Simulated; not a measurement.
# B_C (+1) in a 108-atom cell of SiC (P6_3mc)

Wanted: the geometry of B_C at charge +1 in SiC (P6_3mc), and the states that it brings. We take a cell of 108 host atoms with 1 C taken out and 1 B put in.

Main program and level: unnamed code; plane-wave PAW DFT, r2SCAN and HSE06; relaxation and single points of a defect supercell at fixed charge in a uniform background.

This is a report of a sequence of runs, with most program output left out.

In doubt: a hybrid run on one k-point (steps 3, 4), which bears on gaps, levels and energies.

## (1) Set-up

The cell holds 108 atoms: 54 Si, 53 C and 1 B. Its edges and angles: a = 9.236 Å, b = 9.236 Å, c = 15.108 Å, α = 90.0°, β = 90.0°, γ = 120.0°. It derives from SiC (space group P6_3mc). Nearest the centre at fractional (0.556, 0.444, 0.542): B59 at 0.00 Å, Si89 at 1.89 Å, Si53 at 1.89 Å, Si101 at 1.89 Å, Si51 at 1.89 Å, C23 at 3.08 Å, C47 at 3.08 Å, C11 at 3.08 Å. The cell carries charge +1.

Screening for the image-charge correction: ε∞ = (7.09, 7.09, 7.35), ε0 = (10.43, 10.43, 10.95), computed on the host (DFPT, PBEsol, on the r2SCAN cell), and a cell off the functional's own equilibrium shifts the ionic part.

The cell's shortest repeat is 9.2 Å.

## (2) Relaxing the atoms, r2SCAN

Random displacements of about 0.05 Å break the site symmetry at the start, so that the relaxation can reach a distorted minimum if there is one. Forces are taken at one point at (¼, ¼, ¼). The cell holds 1 electron fewer than the neutral one, with a uniform background that keeps it neutral on the whole.

File qp1.relax/input.yaml:

```yaml
crystal:
  lattice:
    - [3.07866498, 0.0, 0.0]
    - [-1.53933249, 2.66620208, 0.0]
    - [0.0, 0.0, 15.1078644]
  atoms:
    - { symbol: Si, position: [0.333333, 0.666667, 0.832985] }
    - { symbol: Si, position: [0.666667, 0.333333, 0.332985] }
    - { symbol: Si, position: [0.666667, 0.333333, 0.666501] }
    - { symbol: Si, position: [0.333333, 0.666667, 0.166501] }
    - { symbol: Si, position: [0.0, 0.0, 0.499722] }
    - { symbol: Si, position: [0.0, 0.0, 0.999722] }
    - { symbol: C, position: [0.0, 0.0, 0.874367] }
    - { symbol: C, position: [0.0, 0.0, 0.374367] }
    - { symbol: C, position: [0.333333, 0.666667, 0.707997] }
    - { symbol: C, position: [0.666667, 0.333333, 0.207997] }
    - { symbol: C, position: [0.666667, 0.333333, 0.541528] }
    - { symbol: C, position: [0.333333, 0.666667, 0.041528] }
  supercell: [3, 3, 1]
  defects: [{ substitution: { at: 58, symbol: B } }]
total_charge: 1
basis:
  ecutwfc: 500
  xc_grid: 2
hamiltonian:
  xc: r2scan
  pseudopotentials: { kind: paw, paw: { folder: soft_1 } }
kpoints:
  mp_grid: { grid: [1, 1, 1], shift: [0.25, 0.25, 0.25] }
scf:
  occupations: { method: fixed }
  max_iter: 80
output:
  forces: true
  charged_corrections:
    epsilon: [7.09, 7.09, 7.35]
    static_epsilon: [10.43, 10.43, 10.95]
    defect_position: [0.555556, 0.444444, 0.541529]
relax:
  f_tol: 0.02
  max_steps: 60
  random_displacement: { amplitude: 0.05, seed: 110 }
checkpoint:
  write: "../qp1.relax.run"
  compress: false
  write_wavefunctions: true
  write_every: 100000
```

On the command line:

```sh
$ dft run input.yaml --threads 8 --pin off --max-ram 18841MiB --backend cpu --events-out ev --progress --plain --runs-dir out
```

The job ended after 4.3 min (8 threads of Arm Neoverse V1, shared host; peak memory 3.1 GiB; 33 min of CPU time).

Step by step:

```csv
step,energy less that of the first step (eV),largest force component (eV/Å)
1,0.0000,2.2624
2,-2.7130,1.2265
3,-3.6257,0.5249
4,-3.6366,0.6452
5,-3.5910,0.8761
6,-3.6797,0.2651
7,-3.6965,0.2157
8,-3.7127,0.2951
9,-3.7271,0.3002
10,-3.5125,1.2696
11,-3.7484,0.1155
12,-3.7424,0.3254
13,-3.7531,0.1000
14,-3.7518,0.1152
15,-3.7540,0.0200
16,-3.7511,0.0968
17,-3.7541,0.0095
```

Relaxation steps 5, 10, 12, 14, 16 were tried and not accepted.

The atoms that moved most (Å, from the sites as typed, ahead of the random displacement, the mean shift of all atoms taken out):

```csv
atom,dx,dy,dz,length
B59,-0.095,0.057,0.030,0.114
Si51,0.067,-0.037,0.078,0.110
Si53,-0.043,-0.048,-0.051,0.083
Si101,0.015,0.065,-0.046,0.081
Si89,0.064,-0.041,-0.008,0.076
C104,-0.016,0.042,-0.035,0.058
C56,-0.042,-0.003,-0.036,0.055
C93,0.038,0.004,0.039,0.055
```

The largest force component ends at 0.0095 eV/Å, within the tolerance of 0.02 eV/Å. The energy fell by 3.75 eV, counted from the randomly displaced start.

Neighbours of B59 at the end:

```csv
atom,distance (Å)
Si101,1.924
Si53,1.927
Si51,1.945
Si89,2.075
C57,2.986
C23,3.013
C71,3.016
C107,3.105
C11,3.107
C104,3.135
C56,3.135
C93,3.141
C45,3.142
C92,3.148
C95,3.160
C47,3.165
```

## (3) Relaxing the atoms, HSE06

A change of functional changes the forces, most of all where a carrier localises, so the structure is relaxed again under HSE06.

File qp1.hrelax/input.yaml:

```yaml
crystal:
  checkpoint: "../qp1.relax.run"
  host: checkpoint
total_charge: 1
basis:
  ecutwfc: 420
  xc_grid: 2
hamiltonian:
  xc: hse06
  pseudopotentials: { kind: paw, paw: { folder: soft_1 } }
kpoints:
  mp_grid: { grid: [1, 1, 1], shift: [0.25, 0.25, 0.25] }
scf:
  occupations: { method: fixed }
  max_iter: 80
output:
  forces: true
  charged_corrections:
    epsilon: [7.09, 7.09, 7.35]
    static_epsilon: [10.43, 10.43, 10.95]
    defect_position: [0.555556, 0.444444, 0.541529]
relax:
  f_tol: 0.03
  max_steps: 40
  escape_saddle: false
checkpoint:
  write: "../qp1.hrelax.run"
  compress: false
  write_wavefunctions: true
  write_every: 100000
```

Wall time 26 min (8 threads); peak memory 3.5 GiB.

Step by step:

```csv
step,energy less that of the first step (eV),largest force component (eV/Å)
1,0.0000,0.5579
2,-0.0281,0.4303
3,-0.0595,0.1313
4,-0.0633,0.0788
5,-0.0654,0.0622
6,-0.0660,0.0329
7,-0.0661,0.0052
```

The atoms that moved most (Å):

```csv
atom,dx,dy,dz,length
Si89,0.062,-0.032,-0.043,0.082
B59,-0.060,0.033,0.039,0.079
Si101,0.020,0.019,-0.016,0.032
Si51,-0.014,0.006,0.025,0.030
Si53,-0.010,-0.024,-0.012,0.029
C57,-0.007,0.004,0.013,0.016
C71,0.007,-0.012,0.003,0.014
Si49,-0.010,0.007,0.007,0.014
```

The largest force component ends at 0.0052 eV/Å, within the tolerance of 0.03 eV/Å. The energy fell by 0.07 eV.

Neighbours of B59 at the end:

```csv
atom,distance (Å)
Si101,1.938
Si51,1.938
Si53,1.939
Si89,2.232
C57,2.931
C23,2.944
C71,2.944
C107,3.115
C11,3.115
C93,3.137
C45,3.138
C104,3.151
C56,3.151
```

## (4) Single point

This run also reports how far each state near the gap is spread.

File qp1.hybq/input.yaml:

```yaml
crystal:
  checkpoint: "../qp1.hrelax.run"
  host: checkpoint
total_charge: 1
basis:
  ecutwfc: 420
  xc_grid: 2
hamiltonian:
  xc: hse06
  pseudopotentials: { kind: paw, paw: { folder: soft_1 } }
kpoints:
  mp_grid: { grid: [1, 1, 1], shift: [0.25, 0.25, 0.25] }
scf:
  occupations: { method: fixed }
  max_iter: 80
output:
  forces: true
  charged_corrections:
    epsilon: [7.09, 7.09, 7.35]
    static_epsilon: [10.43, 10.43, 10.95]
    defect_position: [0.555556, 0.444444, 0.541529]
  eigenvalues: true
  eigenstates: { localisation: true }
  populations: true
checkpoint:
  read: "../qp1.hrelax.run"
  write: "../qp1.hybq.run"
  compress: false
  write_wavefunctions: false
  write_every: 100000
```

It took 2.8 min on 8 threads; peak memory 3.8 GiB; 21 min of CPU time.

States next to the filling edge at the first k-point, on the run's own zero (eigenstates.tsv). The participation number counts the atoms that a state is spread over, of 108; bands count from 0.

```csv
spin,band,energy (eV),occupation,participation,largest share on,share
both,209,8.161,2.00,63.7,C10,0.04
both,210,8.206,2.00,53.4,B59,0.08
both,211,8.367,2.00,66.5,C43,0.03
both,212,8.421,2.00,67.3,C79,0.03
both,213,8.500,2.00,64.1,B59,0.05
both,214,8.672,2.00,44.1,B59,0.10
both,215,9.593,0.00,9.7,B59,0.26
both,216,12.312,0.00,96.1,Si75,0.02
both,217,12.332,0.00,101.0,Si52,0.02
both,218,12.599,0.00,95.7,Si64,0.02
both,219,12.642,0.00,97.4,Si4,0.02
```

Under HSE06 at one point at (¼, ¼, ¼), the highest filled state is spread over 44 of 108 atoms, and the lowest empty one, 0.92 eV above it, is spread over 10 of 108 atoms.

Löwdin populations of the atoms near the centre, and their excess over far atoms of the same element, which can also hold differences between inequivalent host sites (the log counts sites from 0):

```csv
atom,distance from the centre (Å),electrons,excess
B59,0.19,3.736,-
Si101,1.98,3.063,0.103
Si53,1.99,3.062,0.102
Si51,2.00,3.066,0.107
Si89,2.04,2.967,0.008
C95,3.06,4.904,-0.046
C47,3.06,4.906,-0.044
C92,3.07,4.921,-0.029
```

## (5) Summary of results

```yaml
charge: +1
total_moment: none, the run has no spin polarisation
energy_over_the_lowest_state_of_this_charge_uncorrected: 0.08 eV
energy_gained_in_the_first_finished_relaxation_of_this_state_as_set_up: 3.75 eV, from the randomly displaced start
largest_displacement_from_the_ideal_sites_hse06: 0.19 Å, counted against the far atoms
neighbours_of_b59_hse06: Si 1.94, Si 1.94, Si 1.94, Si 2.23, C 2.93, C 2.94, C 2.94 Å
move_of_b59_off_its_site: 0.19 Å
highest_filled_state_at_the_first_k_point: spread over 44 of 108 atoms
lowest_empty_state_at_the_first_k_point: 0.92 eV above it, spread over 10 of 108 atoms
```

What this shows: At charge +1 the cell relaxes by 3.75 eV from its start (a figure that depends in part on that start) in its first finished relaxation; after the last one (HSE06) atoms stand up to 0.19 Å from the ideal sites; at the first k-point the highest filled state is spread over 44 of 108 atoms and the lowest empty one lies 0.92 eV above it. Another run of this charge, with another spin or start, lies 0.08 eV lower under HSE06 at one point at (¼, ¼, ¼), a margin that sampling or further relaxation can turn. The energy fell by 3.754 eV from the randomly displaced start; against the sites as typed, B59 ends farthest off, by 0.11 Å, once the mean shift is taken out. Under HSE06, from the first step to the last the energy fell by 0.066 eV, and the largest move was 0.08 Å (Si89). Keep in mind: one k-point off the zone centre stands for the whole zone.

[Logs are printed without paths, hosts, clocks, repeated set-up lines and the standing remarks that a program may print on its own settings, such as how far it seeks lower states.]

[Hosts, paths, dates, database ids (printed as entryN), source tags and the programs' standing remarks are cut or masked in the printed files.]

[A defect's name tells the site on which it was built; relaxed atoms can leave that site.]

[For some hosts the program warned that the k-mesh of the response run may be too coarse for force constants and the static dielectric constant; such warnings are not shown here.]
